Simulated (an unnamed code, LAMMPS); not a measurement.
# Amorphous 68HfO2-32Y2O3 (mol %) (91 atoms): geometry optimisation

Aim: bring amorphous 68HfO2-32Y2O3 (mol %) (91 atoms) to a nearby minimum of the energy and see what moves.

Calculated with the unnamed code; Kohn-Sham DFT, PBE, PAW (set soft_2), plane waves.

Report form: the programs' logs are mostly left out.

### Step 1. The starting structure

The cell holds 91 atoms: 17 Hf, 16 Y and 58 O. Cell: a = 11.055 Å, b = 11.055 Å, c = 11.055 Å, α = 90.0°, β = 90.0°, γ = 90.0°. 91 atoms (17 Zr, 16 Er, 58 O) placed at random at 6.34 g/cm³, melted at 5000 K for 10 ps at fixed volume with the Morse and Coulomb pair potential with partial charges (Pedone, Malavasi, Menziani, Cormack and Segre, J. Phys. Chem. B 110, 11780 (2006)). Quenched from 5000 K to 300 K at 50 K/ps and fixed volume, held 5 ps, then minimised at fixed cell. Then Zr was replaced by Hf, Er was replaced by Y (the potential has no terms for the new elements, so the cell is a start for a DFT relaxation).

What the set-up can't give: The quench rate of 50 K/ps is many orders above laboratory rates, so the cell is likely richer in defects and strain than a real sample. The starting topology of bonds comes from the classical model. Only the Γ point is sampled in the main run, in a cell whose shortest periodic width is 11 Å. Spin–orbit coupling is left out, which matters for the levels of the heavy elements.

### Step 2. The classical run that made the cell

A classical potential supplies the starting structure, since it reaches far longer times than DFT.

This step: classical MD, Morse and Coulomb pair potential with partial charges (Pedone, Malavasi, Menziani, Cormack and Segre, J. Phys. Chem. B 110, 11780 (2006)) (LAMMPS 22 Jul 2025 - Update 4).

File in.lmp:

```
# melt-quench of Zr17Er16O58
units metal
atom_style charge
boundary p p p
region box block 0 11.0553 0 11.0553 0 11.0553
create_box 3 box
mass 1 91.2240   # Zr
mass 2 167.2590   # Er
mass 3 15.9990   # O
create_atoms 1 random 17 37863 NULL overlap 1.5 maxtry 2000
create_atoms 2 random 16 37870 NULL overlap 1.5 maxtry 2000
create_atoms 3 random 58 37877 NULL overlap 1.5 maxtry 2000
pair_style hybrid/overlay pedone 5.5 coul/long 8.0
pair_coeff * * coul/long
pair_coeff 1 3 pedone 0.206237 2.479675 2.436997 1   # Zr-O
pair_coeff 2 3 pedone 0.040448 2.294078 2.837722 3   # Er-O
pair_coeff 3 3 pedone 0.042395 1.379316 3.618701 22   # O-O
set type 1 charge 2.4
set type 2 charge 1.8
set type 3 charge -1.2
kspace_style pppm 1.0e-4
neigh_modify delay 0 every 1 check yes
thermo_style custom step time temp pe press density
thermo_modify norm yes
timestep 0.002
thermo 100
min_style cg
minimize 1e-4 1e-4 200 2000
reset_timestep 0
velocity all create 5000 37864 mom yes dist gaussian
fix lim all nve/limit 0.05
fix lan all langevin 5000 5000 0.2 37865 zero yes
thermo 500
run 1000 post no
# [... 10 lines left out ...]
thermo 1250
fix md all nvt temp 300 300 0.2
run 2500 post no
unfix md
thermo 100
min_style cg
minimize 0 1e-3 2000 20000
write_dump all custom glass.dump id type xs ys zs modify sort id
```

Command:

```console
lmp -in in.lmp -log none -nocite
```

### Step 3. Single point at the start

The forces at the start show how far the geometry lies from a minimum of this functional.

File input.yaml:

```yaml
crystal:
  lattice:
    - [11.0553, 0.0, 0.0]
    - [0.0, 11.0553, 0.0]
    - [0.0, 0.0, 11.0553]
  atoms:
    - { symbol: Hf, position: [0.59746, 0.89621, 0.11228] }
    - { symbol: Hf, position: [0.89184, 0.31847, 0.91951] }
    - { symbol: Hf, position: [0.85393, 0.7447, 0.30098] }
    - { symbol: Hf, position: [0.35246, 0.7203, 0.3161] }
    - { symbol: Hf, position: [0.07746, 0.54861, 0.77909] }
    - { symbol: Hf, position: [0.09312, 0.53149, 0.12434] }
    - { symbol: Hf, position: [0.58796, 0.77537, 0.79882] }
    - { symbol: Hf, position: [0.58707, 0.15866, 0.38328] }
    - { symbol: Hf, position: [0.59662, 0.17499, 0.08269] }
    - { symbol: Hf, position: [0.78474, 0.56429, 0.70468] }
    - { symbol: Hf, position: [0.11181, 0.00441, 0.92308] }
    - { symbol: Hf, position: [0.15926, 0.29089, 0.30717] }
    - { symbol: Hf, position: [0.73961, 0.28238, 0.61013] }
    - { symbol: Hf, position: [0.31755, 0.68192, 0.61042] }
    - { symbol: Hf, position: [0.0566, 0.85509, 0.58777] }
    - { symbol: Hf, position: [0.60102, 0.87776, 0.51597] }
    - { symbol: Hf, position: [0.27814, 0.01144, 0.46017] }
    - { symbol: "Y", position: [0.61009, 0.59094, 0.44173] }
    - { symbol: "Y", position: [0.83811, 0.01584, 0.76078] }
    - { symbol: "Y", position: [0.859, 0.74384, 0.98713] }
    - { symbol: "Y", position: [0.35053, 0.3566, 0.5562] }
    - { symbol: "Y", position: [0.10839, 0.19132, 0.66165] }
    - { symbol: "Y", position: [0.47912, 0.12205, 0.70215] }
    - { symbol: "Y", position: [0.84915, 0.37584, 0.26788] }
    - { symbol: "Y", position: [0.28097, 0.31505, 0.9374] }
    - { symbol: "Y", position: [0.10965, 0.84673, 0.17347] }
    - { symbol: "Y", position: [0.34189, 0.70071, 0.98984] }
    - { symbol: "Y", position: [0.34161, 0.03587, 0.14527] }
    - { symbol: "Y", position: [0.4264, 0.41554, 0.18297] }
    - { symbol: "Y", position: [0.92769, 0.06464, 0.12859] }
    - { symbol: "Y", position: [0.89889, 0.06645, 0.44108] }
    - { symbol: "Y", position: [0.06538, 0.54544, 0.47066] }
    - { symbol: "Y", position: [0.46351, 0.49945, 0.79099] }
    - { symbol: O, position: [0.45381, 0.75828, 0.4775] }
    - { symbol: O, position: [0.5956, 0.28841, 0.24072] }
    - { symbol: O, position: [0.24693, 0.50253, 0.7006] }
    - { symbol: O, position: [0.70843, 0.46429, 0.56608] }
    - { symbol: O, position: [0.43646, 0.83652, 0.1918] }
    - { symbol: O, position: [0.20134, 0.37176, 0.1295] }
    - { symbol: O, position: [0.20532, 0.14767, 0.85047] }
    - { symbol: O, position: [0.33154, 0.36409, 0.35331] }
    - { symbol: O, position: [0.4683, 0.01874, 0.46447] }
    - { symbol: O, position: [0.05007, 0.95838, 0.75324] }
    - { symbol: O, position: [0.76733, 0.24927, 0.42055] }
    - { symbol: O, position: [0.40854, 0.70121, 0.77582] }
    - { symbol: O, position: [0.98228, 0.20842, 0.27356] }
    - { symbol: O, position: [0.25204, 0.86403, 0.57702] }
    - { symbol: O, position: [0.09118, 0.02774, 0.50302] }
    - { symbol: O, position: [0.73127, 0.0396, 0.10724] }
    - { symbol: O, position: [0.05255, 0.45434, 0.29567] }
    - { symbol: O, position: [0.12414, 0.69997, 0.67486] }
    - { symbol: O, position: [0.95608, 0.52452, 0.63128] }
    - { symbol: O, position: [0.39502, 0.49533, 0.98359] }
    - { symbol: O, position: [0.79614, 0.37951, 0.77001] }
    - { symbol: O, position: [0.80178, 0.56139, 0.32748] }
    - { symbol: O, position: [0.63914, 0.59084, 0.82076] }
    - { symbol: O, position: [0.23676, 0.87636, 0.9961] }
    - { symbol: O, position: [0.73911, 0.27584, 0.01893] }
    - { symbol: O, position: [0.13465, 0.32827, 0.49914] }
    - { symbol: O, position: [0.98409, 0.89706, 0.01277] }
    - { symbol: O, position: [0.26308, 0.13168, 0.31561] }
    - { symbol: O, position: [0.05539, 0.36787, 0.83402] }
    - { symbol: O, position: [0.70023, 0.02486, 0.44975] }
    - { symbol: O, position: [0.53487, 0.06012, 0.22871] }
    - { symbol: O, position: [0.67314, 0.72042, 0.63108] }
    - { symbol: O, position: [0.13611, 0.05974, 0.10315] }
    - { symbol: O, position: [0.14626, 0.5882, 0.95039] }
    - { symbol: O, position: [0.51129, 0.02717, 0.9987] }
    - { symbol: O, position: [0.94752, 0.13467, 0.92445] }
    - { symbol: O, position: [0.45171, 0.53501, 0.58671] }
    - { symbol: O, position: [0.47726, 0.58217, 0.28459] }
    - { symbol: O, position: [0.69093, 0.77682, 0.38884] }
    - { symbol: O, position: [0.55199, 0.25174, 0.54348] }
    - { symbol: O, position: [0.41693, 0.30762, 0.77436] }
    - { symbol: O, position: [0.68199, 0.1452, 0.72861] }
    - { symbol: O, position: [0.24168, 0.87923, 0.32363] }
    - { symbol: O, position: [0.94423, 0.42294, 0.06864] }
    - { symbol: O, position: [0.24436, 0.62971, 0.44506] }
    [... 7 atom lines left out ...]
    - { symbol: O, position: [0.87811, 0.91528, 0.58929] }
    - { symbol: O, position: [0.75155, 0.85411, 0.85344] }
    - { symbol: O, position: [0.90528, 0.18204, 0.62783] }
    - { symbol: O, position: [0.54141, 0.92255, 0.69002] }
    - { symbol: O, position: [0.98076, 0.68317, 0.16273] }
    - { symbol: O, position: [0.23357, 0.65877, 0.17634] }
kpoints:
  mp_grid: { grid: [1, 1, 1] }
hamiltonian:
  xc: pbe
scf:
  occupations: { method: fermi_dirac, width: 0.025 }
output:
  forces: true
```

Command:

```console
dft run input.yaml --threads 4 --pin off --max-ram 8192MiB --backend cpu --events-out ev --progress --plain --runs-dir out
```

The job ended after 27 s (4 threads of Intel Xeon at 2.80GHz (Skylake/Cascade Lake), shared host; peak memory 2.3 GiB).

The run gave:

- free energy: -361916.2324 eV
- free energy per atom: -3977.1015 eV/atom
- SCF cycles: 11
- r.m.s. force component: 0.3321 eV/Å
- longest force: 1.505 eV/Å
- Fermi energy: 11.06 eV

The r.m.s. force component of 0.33 eV/Å sets the starting point.

Neighbours are counted within 2.82 Å (O-Hf), 3.00 Å (O-Y).

Length of the force by element and coordination:

```
element  coordination  atoms  mean length of the force (eV/Å)  spread  least   most
     Hf           all     17                            0.758   0.410  0.157   1.51
     Hf             5      1                            0.332       0  0.332  0.332
     Hf             6     15                            0.780   0.421  0.157   1.51
     Hf             7      1                            0.847       0  0.847  0.847
      O           all     58                            0.364   0.173  0.106  0.774
      O             2      1                            0.206       0  0.206  0.206
      O             3     25                            0.298   0.147  0.106  0.693
      O             4     32                            0.421   0.173  0.133  0.774
      Y           all     16                            0.655   0.272  0.133   1.24
      Y             5      1                            0.614       0  0.614  0.614
      Y             6      8                            0.729   0.227  0.405   1.11
      Y             7      6                            0.651   0.277  0.414   1.24
      Y             8      1                            0.133       0  0.133  0.133
```

### Step 4. Cell and atoms relaxed

The cell is relaxed with the atoms, since the starting lattice needn't suit this functional.

input.yaml, as its differences from that of step 3:

```diff
@@ -15 +15,5 @@
   forces: true
+relax:
+  f_tol: 0.04
+  max_steps: 250
+  cell: {}
```

Elapsed: 5.1 min, on 4 threads; peak memory 2.3 GiB.

Step by step:

```csv
step,energy less that of the first step (eV),largest force component (eV/Å),pressure (GPa),volume (Å³)
1,0.0000,1.2974,-6.98,1351.17
2,-2.3083,0.8900,3.68,1249.46
3,-3.1597,0.5447,0.34,1276.88
4,-3.4585,0.2919,0.02,1277.32
5,-3.6115,0.1397,0.02,1276.40
6,-3.6903,0.1246,-0.02,1276.29
7,-3.6749,0.3197,0.00,1277.40
8,-3.7155,0.0406,-0.02,1277.04
9,-3.7194,0.1141,-0.03,1277.01
10,-3.7256,0.0942,0.03,1276.81
11,-3.7126,0.1334,-0.03,1277.81
12,-3.7286,0.0349,0.02,1277.13
13*,-3.5328,0.0350,-0.25,1277.13
14,-3.5506,0.0284,0.02,1273.33
15,-3.5484,0.0383,-0.02,1273.83
16,-3.5478,0.0310,0.00,1274.08
17*,-3.5405,0.0311,-0.01,1274.08
```

Relaxation steps marked * repeat the geometry before them on a plane-wave basis chosen anew for their cell, so energy and pressure can jump there. Relaxation steps 7, 11, 15 were tried and not accepted.

```csv
cell as run,before,after,change
a (Å),11.055,10.774,-2.5 %
b (Å),11.055,10.860,-1.8 %
c (Å),11.055,10.893,-1.5 %
α (°),90.00,88.76,-1.4 %
β (°),90.00,90.58,+0.6 %
γ (°),90.00,90.13,+0.1 %
volume (Å³/atom),14.85,14.00,-5.7 %
```

The atoms that moved most (Å, as changes of fractional coordinates times the final cell):

```
atom      dx      dy      dz  length
 O58   0.437  -0.210   0.478   0.681
 O64  -0.257   0.378   0.161   0.485
 O87  -0.119   0.081   0.328   0.358
 O77  -0.095   0.271  -0.165   0.331
 O81   0.134   0.212  -0.206   0.325
 Hf1   0.063  -0.205  -0.239   0.321
 O49  -0.129  -0.147   0.243   0.311
 O35   0.158   0.258  -0.028   0.304
```

The relaxation changed the energy by -38.9 meV/atom, and atoms moved by 0.18 Å r.m.s., 0.68 Å at most.

### Step 5. Structure statistics after relaxation

Bonds before and after, by the cutoffs listed below:

```csv
pair,bonds before,bonds after,mean before (Å),mean after (Å),spread before (Å),spread after (Å)
O-Hf,102,102,2.139,2.117,0.061,0.101
O-Y,103,104,2.407,2.358,0.177,0.142
```

Density 7.02 g/cm³, 14.00 Å³ an atom.

Pair distribution functions g(r), in bins of 0.2 Å:

```
r (Å)  total   O-O  O-Hf   O-Y  Hf-Hf  Hf-Y   Y-Y
 1.90   0.09  0.00  0.40  0.00   0.00  0.00  0.00
 2.10   2.61  0.00  9.87  1.16   0.00  0.00  0.00
 2.30   1.69  0.00  1.32  6.13   0.00  0.00  0.00
 2.50   0.79  0.46  0.09  2.58   0.00  0.00  0.00
 2.70   0.97  2.17  0.07  0.31   0.00  0.00  0.00
 2.90   1.11  2.63  0.06  0.13   0.00  0.00  0.00
 3.10   0.69  1.48  0.05  0.28   0.35  0.00  0.00
 3.30   1.21  1.68  0.14  0.56   3.58  2.71  2.16
 3.50   0.82  0.91  0.37  0.09   0.88  3.98  1.62
 3.70   0.81  0.60  0.68  0.52   1.76  2.59  2.00
 3.90   1.05  0.70  1.25  1.07   2.08  1.73  1.58
 4.10   1.23  1.09  1.23  1.04   1.07  2.23  2.38
 4.30   0.93  0.74  1.33  1.06   0.38  0.50  0.86
 4.50   1.06  0.77  1.67  1.32   0.18  0.46  0.79
 4.70   1.00  0.59  1.61  1.43   0.64  0.51  0.18
 4.90   0.92  0.73  1.10  1.40   0.59  0.38  0.34
 5.10   0.83  0.87  0.85  1.03   0.27  0.36  0.46
 5.30   1.04  1.32  0.79  1.12   0.74  0.40  0.42
```

Bonds by pair of elements; cutoffs follow the first minimum of g(r), held within bounds set by covalent radii, and pairs that aren't listed don't count as bonded:

| pair A-B | cutoff (Å) | bonds | mean length (Å) | spread (Å) | shortest (Å) | B about A | A about B |
| --- | --- | --- | --- | --- | --- | --- | --- |
| O-Hf | 2.82 | 102 | 2.12 | 0.101 | 1.97 | 1.76 | 6 |
| O-Y | 3 | 104 | 2.36 | 0.142 | 2.15 | 1.79 | 6.5 |

How many atoms have how many bonded neighbours:

```
element  mean   3   4  5   6  7  8
     Hf     6   0   0  1  15  1  0
      O  3.55  26  32  0   0  0  0
      Y   6.5   0   0  1   7  7  1
```

Bond angles, per cent of each kind in bins of 5°:

```csv
angle (°),O-Y-O,O-Hf-O,Hf-O-Y,Y-O-Y,Hf-O-Hf
55–60,0.3,0.0,0.0,0.0,0.0
60–65,2.1,0.0,0.0,0.0,0.0
65–70,8.3,1.2,0.0,0.0,0.0
70–75,13.4,3.9,0.0,0.0,0.0
75–80,10.0,15.6,0.0,1.6,0.0
80–85,8.6,12.5,1.9,4.7,0.0
85–90,3.8,13.3,3.9,9.4,1.9
90–95,7.6,7.4,9.1,15.6,3.9
95–100,4.5,8.6,18.8,10.9,11.5
100–105,4.1,6.2,13.6,15.6,19.2
105–110,2.1,3.1,16.9,7.8,13.5
110–115,3.8,1.9,11.0,1.6,5.8
115–120,4.1,1.2,2.6,9.4,1.9
120–125,2.4,0.8,1.9,6.2,1.9
125–130,2.1,1.9,5.8,6.2,9.6
130–135,4.5,1.9,4.5,3.1,9.6
135–140,3.5,2.7,3.2,1.6,1.9
140–145,2.4,1.6,3.2,3.1,9.6
145–150,3.8,1.6,3.2,1.6,7.7
150–155,2.4,2.3,0.0,0.0,0.0
155–160,1.0,3.9,0.0,0.0,0.0
160–165,1.7,3.9,0.0,1.6,0.0
165–170,2.1,2.7,0.0,0.0,1.9
170–175,1.0,1.2,0.0,0.0,0.0
175–180,0.3,0.4,0.0,0.0,0.0
```

Bond angles (no mean is given where the spread exceeds 20°):

```csv
angle,count,mean (°),spread (°)
O-Y-O,290,-,-
O-Hf-O,256,-,-
Hf-O-Y,154,109,15.9
Y-O-Y,64,107,17.9
Hf-O-Hf,52,118,18.9
```

Bond length by coordination (bonds to H left out):

```csv
element,coordination,atoms,mean bond length (Å)
Hf,5,1,2.06
Hf,6,15,2.12
Hf,7,1,2.17
O,3,26,2.15
O,4,32,2.29
Y,5,1,2.22
Y,6,7,2.34
Y,7,7,2.38
Y,8,1,2.43
```

For some of the pairs, g(r) has its first main peak near 2.8 Å (O-O), 2.1 Å (O-Hf), 2.3 Å (O-Y), 3.3 Å (Hf-Hf) and 3.5 Å (Hf-Y). Counting bonds as in the table, 88 % of Hf atoms have 6, 55 % of O atoms have 4 and 44 % of Y atoms have 6 and as many 7 bonded neighbours.

(Continued in part 2 of 3.)

[Logs are printed without paths, hosts, clocks, repeated set-up lines and the standing remarks that a program may print on its own settings, such as how far it seeks lower states.]

[Hosts, paths, dates, database ids (printed as entryN), source tags and the programs' standing remarks are cut or masked in the printed files.]
